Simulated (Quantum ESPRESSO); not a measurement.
```json
{"subject": "BAs (F-43m): from the cell to the phonon bands", "lattice_ang": [[-2.374, 0.0, 2.374], [0.0, 2.374, 2.374], [-2.374, 2.374, 0.0]], "atoms": [["B", 0.0, 0.0, 0.0], ["As", 0.25, 0.25, 0.25]], "method": "DFT LDA, scalar-relativistic, plane waves, GBRV ultrasoft pseudopotentials", "program": "Quantum ESPRESSO 7.5", "settings_of_one_run": "cutoff 40 Ry, 8×8×8 k-mesh, fixed occupations, response threshold 1.00e-18, field response on, 4×4×4 q-mesh", "notes": "The field response is not converged in its k mesh. ε∞, the Born charges and what follows from them are probably not converged in the k mesh. These are harmonic frequencies at zero temperature: anharmonic shifts and linewidths and thermal expansion are left out.", "results": {"space_group_after_relaxation": "F-43m", "volume_per_atom": "13.4 Å³", "gap_on_the_k_mesh": "1.12 eV", "highest_optical_zone_centre_mode_no_lo_to_term": "702.2 cm⁻¹", "highest_mode_moved_by_the_lo_to_term_probably_not_converged_in_the_k_mesh": "706.0 cm⁻¹", "mean_high_frequency_dielectric_constant_probably_not_converged_in_the_k_mesh": "10.1", "largest_born_charge_in_size_third_of_the_trace_probably_not_converged_in_the_k_mesh": "0.569 e", "mean_static_dielectric_constant_probably_not_converged_in_the_k_mesh": "10.2", "q_mesh": "4×4×4", "lowest_mode_on_the_q_mesh_acoustic_ones_at_the_zone_centre_apart": "111.1 cm⁻¹", "zero_point_energy_per_atom": "82.4 meV", "heat_capacity_at_300_k": "17.0 J/(mol atoms K)", "vibrational_entropy_at_300_k": "15.7 J/(mol atoms K)", "imaginary_modes_on_the_q_mesh": "none"}}
```

Measured cost of this study's runs, whether or not they are used above (LDA, BAs, 2 atoms, cutoff 40 Ry), on shared hosts:

| program | run | k-mesh | q-mesh | hardware | runs | wall time |
| --- | --- | --- | --- | --- | --- | --- |
| Quantum ESPRESSO's pw.x | SCF | 6×6×6 | – | 2 MPI ranks of Arm Neoverse N1 | 1 | 2.7 s |
| Quantum ESPRESSO's pw.x | cell relaxation | 8×8×8 | – | 2 MPI ranks of Arm Neoverse N1 | 1 | 17 s |
| Quantum ESPRESSO's pw.x | SCF | 8×8×8 | – | 2 MPI ranks of Arm Neoverse N1 | 1 | 4.8 s |
| Quantum ESPRESSO's ph.x | phonons by linear response | 8×8×8 | 4×4×4 | 2 MPI ranks of Arm Neoverse N1 | 1 | 20 min |
| Quantum ESPRESSO's q2r.x | real-space force constants | 8×8×8 | 4×4×4 | 1 thread of Arm Neoverse N1 | 1 | 0.5 s |
| Quantum ESPRESSO's matdyn.x | phonon dispersion | 8×8×8 | 4×4×4 | 1 thread of Arm Neoverse N1 | 2 | 0.5 to 0.51 s each |
| Quantum ESPRESSO's matdyn.x | phonon density of states | 8×8×8 | 4×4×4 | 1 thread of Arm Neoverse N1 | 1 | 11 s |
| Quantum ESPRESSO's dynmat.x | zone-centre modes, IR and Raman | 8×8×8 | – | 1 thread of Arm Neoverse N1 | 4 | 0.48 to 0.49 s each |

Each time is that of one step. Some steps read the files of earlier runs, which need not all be listed here.

[Host names and launcher messages were left out of these logs when they were recorded.]

[Logs are printed without paths, hosts, clocks, repeated set-up lines and the standing remarks that a program may print on its own settings, such as how far it seeks lower states.]

[Hosts, paths, dates, database ids (printed as entryN), source tags and the programs' standing remarks are cut or masked in the printed files.]
